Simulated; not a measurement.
# MnS (Browneite, F-43m): a soft mode frozen in

Aim: this structure of MnS (Browneite, F-43m) is to be tested for unstable modes, and one is followed downhill.

Main program and level: unnamed code; DFT PBEsol, scalar-relativistic, plane waves, PAW; PAW set soft_1.

Report form: the programs' logs are mostly left out.

## 1. Set-up

Symmetry: F-43m, No. 216, cubic system. Conventional cell: a = 4.911 Å, b = 4.911 Å, c = 4.911 Å, α = 90.00°, β = 90.00°, γ = 90.00°. Nearest to Mn lie 4 S at 2.13 Å. Nearest to S lie 4 Mn at 2.13 Å. Farther neighbours and most contacts between anions are not listed.

## 2. Phonons on a q mesh

The cell comes from relaxations at this level that are not shown. Stability and thermal properties need the whole zone. Linear response on a 4×4×4 q mesh gives force constants as far as a supercell of that size would.

Contents of input.yaml:

```yaml
crystal:
  lattice:
    - [0.0, 2.4556801444, 2.4556801444]
    - [2.4556801444, 0.0, 2.4556801444]
    - [2.4556801444, 2.4556801444, 0.0]
  atoms:
    - { symbol: Mn, position: [0.0, 0.0, 0.0] }
    - { symbol: S, position: [0.25, 0.25, 0.25] }
kpoints:
  mp_grid: { grid: [16, 16, 16] }
hamiltonian:
  xc: pbesol
  pseudopotentials: { kind: paw, paw: { folder: soft_1 }, xc_functional: pbe }
scf:
  occupations: { method: methfessel_paxton, width: 0.2 }
output:
  eigenvalues: true
phonons:
  method: dfpt
  qmesh: [4, 4, 4]
  temperatures: { t_max: 1000, t_step: 50 }
  qpath:
    path:
      - [[0.0, 0.0, 0.0], [-0.5, -0.5, 0.0], [-0.375, -0.375, 0.25]]
      - [[-0.375, 0.0, 0.375], [0.0, 0.0, 0.0], [0.0, 0.0, 0.5], [-0.5, -0.25, 0.25], [-0.5, -0.5, 0.0]]
    npoints: 10
```

On the command line:

```sh
dft run input.yaml --threads 4 --pin off --max-ram 10240MiB --backend cpu --events-out ev --progress --plain --runs-dir out
```

It took 6 min on 4 threads of Arm Neoverse V1, shared host; peak memory 4.2 GiB; 23 min of CPU time.

This run has no spin polarisation, although Mn can carry a moment.

This step gave:

```yaml
volume_per_atom: 14.81 Å³
gap_on_the_k_mesh: 0 eV
sum_rule_residual_before_enforcement: 1.60e-5 eV/Å²
lowest_frequency_on_the_path: -96.86 cm⁻¹
point_group: -43m
highest_frequency_on_the_path_or_at_a_solved_wavevector: 450.4 cm⁻¹
highest_optical_mode_at_the_zone_centre_no_lo_to_term: 450.4 cm⁻¹
lowest_optical_zone_centre_mode: 450.4 cm⁻¹
lowest_mode_on_the_q_mesh_acoustic_modes_at_gamma_apart: -96.51 cm⁻¹
```

Frequencies (cm⁻¹) solved at each irreducible wavevector; negative means imaginary. Frequencies by wavevector, by row:

| q in reciprocal lattice units | star | mode 1 | mode 2 | mode 3 | mode 4 | mode 5 | mode 6 |
| --- | --- | --- | --- | --- | --- | --- | --- |
| 0 0 0 | 1 | 0 | 0 | 0 | 450.4 | 450.4 | 450.4 |
| 0 0 0.25 | 8 | 13.3 | 13.3 | 132.2 | 392.1 | 440.2 | 440.2 |
| 0 0 -0.5 | 4 | 65.3 | 65.3 | 197.9 | 407.9 | 439 | 439 |
| 0 0.25 0.25 | 6 | 36.5 | 36.5 | 164.5 | 415.8 | 416.2 | 416.2 |
| 0 0.25 -0.5 | 24 | -64.9 | 33.7 | 232.3 | 386.5 | 419.8 | 425.4 |
| 0 0.25 -0.25 | 12 | -83.7 | 45.2 | 222.2 | 386.5 | 427.5 | 432.2 |
| 0 -0.5 -0.5 | 3 | 54.4 | 54.4 | 232.4 | 375 | 423.9 | 423.9 |
| 0.25 -0.5 -0.25 | 6 | -96.5 | -81.6 | 268.1 | 366.4 | 421.2 | 423 |

Interpolated from a 4×4×4 q mesh. Phonon branches along the path, in cm⁻¹:

| point | branch 1 | branch 2 | branch 3 | branch 4 | branch 5 | branch 6 |
| --- | --- | --- | --- | --- | --- | --- |
| Γ | 0 | 0 | 0 | 450 | 450 | 450 |
| halfway | 37 | 37 | 164 | 416 | 416 | 416 |
| X | 54 | 54 | 232 | 375 | 424 | 424 |
| halfway | -45 | 35 | 244 | 373 | 422 | 423 |
| U | -90 | -29 | 255 | 375 | 420 | 423 |
| jump to K | -90 | -29 | 255 | 375 | 420 | 423 |
| halfway | -68 | 38 | 179 | 387 | 427 | 442 |
| Γ | 0 | 0 | 0 | 450 | 450 | 450 |
| halfway | 13 | 13 | 132 | 392 | 440 | 440 |
| L | 65 | 65 | 198 | 408 | 439 | 439 |
| halfway | -71 | 26 | 237 | 390 | 424 | 428 |
| W | -96 | -82 | 268 | 366 | 421 | 423 |
| halfway | -56 | -55 | 253 | 370 | 422 | 422 |
| X | 54 | 54 | 232 | 375 | 424 | 424 |

Symmetry leaves 8 wavevectors to solve. The lowest mode among them, the acoustic zeros apart, lies at q = (0.25, -0.5, -0.25) and is imaginary, 96.5i cm⁻¹, so the energy falls along it.

## 3. The mode frozen in, largest atomic shift 0 Å

The mode followed lies at q = (0, 0.25, -0.25) with frequency 83.7i cm⁻¹, one of the unstable modes though not the softest. At small amplitude the distorted cell has space group no. 25 by a symmetry search on the positions. The undistorted cell that holds it gives the zero of energy on the same k mesh.

System of this step: MnS. Symmetry: F-43m, No. 216, cubic system. Conventional cell: a = 4.911 Å, b = 4.911 Å, c = 4.911 Å, α = 90.00°, β = 90.00°, γ = 90.00°. Nearest to Mn lie 4 S at 2.13 Å. Nearest to S lie 4 Mn at 2.13 Å. Farther neighbours and most contacts between anions are not listed.

input.yaml, the sections that differ from step 2:

```yaml
crystal:
  lattice:
    - [0.0, 2.4556801444, 2.4556801444]
    - [-4.9113602888, 0.0, 0.0]
    - [0.0, -4.9113602888, 4.9113602888]
  atoms:
    - { symbol: Mn, position: [0.0, 0.0, 0.0] }
    - { symbol: Mn, position: [0.0, 0.0, 0.5] }
    - { symbol: Mn, position: [0.5, 0.5, 0.25] }
    - { symbol: Mn, position: [0.5, 0.5, 0.75] }
    - { symbol: S, position: [0.5, 0.75, 0.0] }
    - { symbol: S, position: [0.5, 0.75, 0.5] }
    - { symbol: S, position: [0.0, 0.25, 0.25] }
    - { symbol: S, position: [0.0, 0.25, 0.75] }
kpoints:
  mp_grid: { grid: [10, 8, 6] }
output:
  forces: true
  stress: true
  eigenvalues: true
# hamiltonian, scf: as in step 2
# phonons: removed
```

The job ended after 21 s (4 threads; peak memory 0.74 GiB).

This step gave:

```
pressure                         : -0.01199 GPa
energy from the undistorted cell : 0 meV/atom
```

The run ends at a pressure of -0.01 GPa, with forces up to 0.0011 eV/Å.

## 4. The mode frozen in, largest atomic shift 0.14 Å

The atoms are moved along the unstable eigenvector, the largest shift by 0.14 Å, with the cell fixed.

input.yaml, the sections that differ from step 3:

```yaml
crystal:
  lattice:
    - [0.0, 2.4556801444, 2.4556801444]
    - [-4.9113602888, 0.0, 0.0]
    - [0.0, -4.9113602888, 4.9113602888]
  atoms:
    - { symbol: Mn, position: [0.0, 0.0, -0.0162425074] }
    - { symbol: Mn, position: [0.0, 0.0, 0.5162425074] }
    - { symbol: Mn, position: [0.5, 0.4759813, 0.25] }
    - { symbol: Mn, position: [0.5, 0.5240187, 0.75] }
    - { symbol: S, position: [0.5, 0.75, 0.0139432034] }
    - { symbol: S, position: [0.5, 0.75, 0.4860567966] }
    - { symbol: S, position: [0.0, 0.221494659, 0.25] }
    - { symbol: S, position: [0.0, 0.278505341, 0.75] }
output:
  forces: true
  stress: true
  eigenvalues: true
  write_density: true
  write_potential: true
  elf: true
  volumetric_format: npy
# kpoints, hamiltonian, scf: as in step 3
```

Wall time 31 s (4 threads); peak memory 0.76 GiB.

This step gave:

* pressure: -1.234 GPa
* energy from the undistorted cell: -4.893 meV/atom

The energy, extrapolated to zero smearing, is -4.89 meV/atom against the undistorted cell.

The run ends at a pressure of -1.23 GPa, with forces up to 0.22 eV/Å.

## 5. Energy along the mode, all amplitudes (two of the runs are shown above)

An imaginary frequency means negative curvature, so the energy should fall and then rise again as anharmonic terms take over.

This step gave:

```
depth at the lowest point sampled  : 4.893 meV/atom
largest atomic shift at that point : 0.14 Å
```

The energy from the parent by largest atomic shift:

| largest atomic shift (Å) | energy from the parent (meV/atom) |
| --- | --- |
| 0.000 | 0 |
| 0.040 | -0.608 |
| 0.080 | -2.19 |
| 0.140 | -4.89 |
| 0.220 | -3.11 |
| 0.320 | 20.2 |

Displacement at unit largest shift by atom:

| atom | x (Å) | y (Å) | z (Å) | size |
| --- | --- | --- | --- | --- |
| Mn1 | 0.00 | 0.57 | -0.57 | 0.81 |
| Mn2 | 0.00 | -0.57 | 0.57 | 0.81 |
| Mn3 | 0.84 | 0.00 | 0.00 | 0.84 |
| Mn4 | -0.84 | 0.00 | 0.00 | 0.84 |
| S5 | 0.00 | -0.49 | 0.49 | 0.69 |
| S6 | 0.00 | 0.49 | -0.49 | 0.69 |
| S7 | 1.00 | 0.00 | 0.00 | 1.00 |
| S8 | -1.00 | 0.00 | 0.00 | 1.00 |

The lowest of the steps tried is at 0.14 Å, 4.89 meV/atom below the parent; the bottom of the well need not coincide with a step.

## 6. Relaxation from the frozen mode

Starting from the lowest point found, all atoms and the cell are let go, so that strain and other modes of the same symmetry can join in.

Changes to input.yaml since step 4:

```diff
@@ -29 +29,6 @@
   volumetric_format: npy
+relax:
+  adjacent_minimum: "off"
+  f_tol: 0.002
+  max_steps: 120
+  cell: { stress_tol: 0.03 }
```

The job ended after 4.8 min (4 threads; peak memory 0.81 GiB; 19 min of CPU time).

Relaxation path:

| step | energy less that of the first step (eV) | largest force component (eV/Å) | pressure (GPa) | volume (Å³) |
| --- | --- | --- | --- | --- |
| 1 | 0.0000 | 0.2195 | -1.23 | 118.47 |
| 2 | -0.0244 | 0.1474 | -0.48 | 117.68 |
| 3 | -0.0116 | 0.2631 | 0.67 | 114.94 |
| 4 | -0.0505 | 0.0615 | 0.04 | 116.68 |
| 5 | -0.0542 | 0.0348 | -0.05 | 116.38 |
| 6 | -0.0544 | 0.0046 | 0.02 | 116.35 |
| 7 | -0.0544 | 0.0020 | 0.01 | 116.36 |
| 8 | -0.0544 | 0.0004 | 0.00 | 116.36 |
| 9* | -0.0526 | 0.0006 | -0.01 | 116.36 |
| 10 | -0.0527 | 0.0021 | 0.00 | 116.34 |
| 11 | -0.0527 | 0.0005 | 0.00 | 116.35 |
| 12* | -0.0527 | 0.0005 | 0.00 | 116.35 |

Relaxation steps marked * repeat the geometry before them on a plane-wave basis chosen anew for their cell, so energy and pressure can jump there. Relaxation step 3 was tried and not accepted.

Forces are held to the 4 operations that the run works with; a distortion that breaks them can't arise in this run.

| cell as run | before | after | change |
| --- | --- | --- | --- |
| a (Å) | 3.473 | 3.451 | -0.6 % |
| b (Å) | 4.911 | 4.762 | -3.1 % |
| c (Å) | 6.946 | 7.081 | +1.9 % |
| volume (Å³/atom) | 14.81 | 14.54 | -1.8 % |

The atoms that moved most (Å, as changes of fractional coordinates times the final cell):

| atom | dx | dy | dz | length |
| --- | --- | --- | --- | --- |
| S7 | 0.101 | 0.000 | 0.000 | 0.101 |
| Mn3 | 0.078 | 0.000 | 0.000 | 0.078 |
| Mn4 | -0.073 | 0.000 | 0.000 | 0.073 |
| S8 | -0.063 | 0.000 | 0.000 | 0.063 |
| Mn2 | -0.034 | -0.024 | 0.024 | 0.048 |
| Mn1 | -0.034 | 0.024 | -0.024 | 0.048 |
| S5 | 0.012 | -0.024 | 0.024 | 0.036 |
| S6 | 0.012 | 0.024 | -0.024 | 0.036 |

Numbers from this step:

```yaml
pressure: -6.48e-4 GPa
volume_per_atom: 14.54 Å³
```

ELF in the bc plane at fractional x = 0.000, with atoms of Mn and S within 0.2 Å of it. It is the smooth field of the valence electrons, not physical close to the nuclei.

Ten even steps from '0' (0.02) to '9' (0.82), each cell a mean:
```
97423200011258
64357631001125
23799873111101
37974696311211
58810397422223
48941497322222
25898885211101
43478752011113
86334310001247
97421100011258
64222100011135
33465310001112
58998631000112
99647862100015
97005974100016
98316973100016
79988752000113
35787420001111
43233100001124
86421000011247
```
Columns run along b (4.8 Å), rows up along c (7.1 Å). Atoms in or near the plane, at fractional coordinates: Mn at (0.01, 0.98), Mn at (0.01, 0.52), S at (0.20, 0.25), S at (0.29, 0.75).

Electrostatic potential energy in the bc plane at fractional x = 0.000, with atoms of Mn and S within 0.2 Å of it. With pseudopotentials it is smooth inside the atoms' cores, unlike the true potential.

Values in eV, 20 rows by 14 columns, each cell a mean:
```
-58 -52 -21   7  13  15  16  16  16  15  13   3 -28 -55
-47 -34  -8   7   9  12  14  15  16  16  14   8 -12 -38
-10  -4   0  -6  -9  -2   8  14  15  16  15  12   6  -5
  9   5 -10 -29 -30 -26  -5  11  14  15  16  15  13  11
 12   4 -21 -28 -20 -30 -16   9  14  15  16  16  15  14
 11   5 -17 -31 -27 -30 -11  10  14  15  16  15  14  13
  2   3  -2 -17 -22 -13   3  13  15  16  15  14  10   5
-32 -20  -2   4   4   8  12  15  16  16  14  10  -3 -24
-56 -47 -17   7  12  14  15  16  16  15  13   5 -23 -51
-58 -53 -22   7  14  15  16  16  16  15  13   3 -30 -56
-51 -39 -10   9  14  15  16  16  16  15  14   7 -15 -44
-15  -8   3   8  12  14  16  16  16  16  15  12   4  -9
  6   0  -8  -9   1  10  14  16  16  16  16  15  13  10
  4 -17 -30 -30 -21   1  12  15  16  16  16  16  15  13
 -1 -28 -25 -22 -30  -7  11  14  15  16  16  16  15  13
  1 -24 -29 -28 -27  -3  11  15  15  16  16  16  15  13
  7  -6 -20 -21  -8   7  13  15  16  16  16  15  14  12
 -2   0   2   4   9  13  15  16  16  16  15  13   9   2
-37 -25  -3  10  13  15  16  16  16  16  14  10  -6 -28
-58 -50 -18   8  14  15  16  16  16  15  13   4 -25 -54
```
Columns run along b (4.8 Å; values clipped at the 3rd and 97th percentile), rows up along c (7.1 Å). Atoms in or near the plane, at fractional coordinates: Mn at (0.01, 0.98), Mn at (0.01, 0.52), S at (0.20, 0.25), S at (0.29, 0.75).

Valence density in the bc plane at fractional x = 0.000, with atoms of Mn and S within 0.2 Å of it. It is the smooth field of the valence electrons, not physical close to the nuclei.

Ten steps, logarithmic in the rise over the least value, from '_' (0 e/Å³) to '@' (26 e/Å³), each cell a mean:
```
@@%%==..______________::++%%
##**--::....__________..--**
----------::..__________..::
..::--------::..____________
..::--::..----..____________
..::----::----..____________
::::--------::..__________..
++==--::::....________..::==
@@##==::..____________..++##
@@%%++..______________::++%%
##**--..______________..==**
==--::::..______________..--
::------::..______________..
::--------::..____________..
::--::..--::..____________..
::----::--::..____________..
::------::::..____________..
::--::::....____________..::
**++::..______________..--++
@@##==..______________::++%%
```
Columns run along b (4.8 Å), rows up along c (7.1 Å). Atoms in or near the plane, at fractional coordinates: Mn at (0.01, 0.98), Mn at (0.01, 0.52), S at (0.20, 0.25), S at (0.29, 0.75).

The distorted start has space group Pmm2; the relaxation ends in Pmm2.

## 7. The new phase in its own primitive cell

The relaxed structure is symmetrised, reduced to its primitive cell and relaxed tightly, as its phonons need.

Contents of input.yaml:

```yaml
crystal:
  lattice:
    - [3.4507174708, 0.0, 0.0]
    - [0.0, 7.0810496292, 0.0]
    - [0.0, 0.0, 4.7615454985]
  atoms:
    - { symbol: Mn, position: [0.0, 0.7290018511, 0.9929445982] }
    - { symbol: Mn, position: [0.0, 0.2709981489, 0.9929445982] }
    - { symbol: Mn, position: [0.5, 0.0, 0.5404075263] }
    - { symbol: Mn, position: [0.5, 0.5, 0.4606212197] }
    - { symbol: S, position: [0.5, 0.7686994992, 0.25249663] }
    - { symbol: S, position: [0.5, 0.2313005008, 0.25249663] }
    - { symbol: S, position: [0.0, 0.0, 0.7998112588] }
    - { symbol: S, position: [0.0, 0.5, 0.7082775389] }
kpoints:
  mp_grid: { grid: [10, 6, 8] }
hamiltonian:
  xc: pbesol
  pseudopotentials: { kind: paw, paw: { folder: soft_1 }, xc_functional: pbe }
scf:
  occupations: { method: methfessel_paxton, width: 0.2 }
output:
  forces: true
  stress: true
  eigenvalues: true
relax:
  adjacent_minimum: "off"
  f_tol: 0.001
  max_steps: 60
  cell: { stress_tol: 0.01 }
```

Elapsed: 50 s, on 4 threads; peak memory 0.78 GiB.

Little changed from the start: no atom moved by 0.005 Å and no cell edge by 0.1 %.

The largest force component left is 0.53 meV/Å and the pressure is -0.001 GPa, within the tolerances set. The cell now holds 14.54 Å³/atom.

## 8. The phases reached

The phases reached along the modes that were followed are set side by side.

Energies are those of the first relaxation, on the mesh of the frozen mode; space group, volume and gap are those of the last relaxation. Phases, by row:

| mode frozen in | space group | energy from parent (meV/atom) | volume (Å³/atom) | gap on mesh (eV) | lowest zone-centre optical mode (cm⁻¹) | largest shift (Å) |
| --- | --- | --- | --- | --- | --- | --- |
| parent | F-43m | 0 | 14.81 | 0 | – | – |
| q = (0.25, -0.5, -0.25), 97i cm⁻¹ | I-42m | -4.59 | 14.7 | 0 | – | 0.126 |
| q = (0, 0.25, -0.25), 84i cm⁻¹ | Pmm2 | -11.72 | 14.54 | 0 | – | 0.237 |

## 9. Summary of results

```yaml
unstable_mode_of_the_parent: q = (0, 0.25, -0.25), 84i cm⁻¹
depth_at_the_lowest_point_sampled: 4.89 meV/atom
largest_atomic_shift_at_that_point: 0.14 Å
space_group_reached_within_0p01_a: Pmm2
energy_gained_over_the_parent_first_relaxation_on_the_mesh_of_the_frozen_mode: 11.7 meV/atom
volume_per_atom_phase_reached: 14.5 Å³
```

Along this mode the structure falls into Pmm2, 11.7 meV/atom below the parent. At the parent's cell the well is 4.893 meV/atom deep on the steps tried, with its lowest point at a shift of 0.14 Å. Relaxing atoms and cell changes the gain by +6.83 meV/atom against the lowest step (energies at zero smearing). The modes of the phase reached were not computed on this path. Of the 2 patterns followed to their end from this parent, this one reaches the lowest energy. Each path keeps the symmetry of its pattern, so a lower phase may lie along a pattern not tried. With no gap, or one that is small against the smearing, the frequencies hang on the k mesh and the smearing, most of all near Kohn anomalies. The phonon runs are without spin polarisation, although the cell has an odd electron count. The PAW files were made for PBE and serve the other functionals too. A phonon run warned that its eigensolver left some bands unconverged in a pass.

[Logs are printed without paths, hosts, clocks, repeated set-up lines and the standing remarks that a program may print on its own settings, such as how far it seeks lower states.]

[Hosts, paths, dates, database ids (printed as entryN), source tags and the programs' standing remarks are cut or masked in the printed files.]
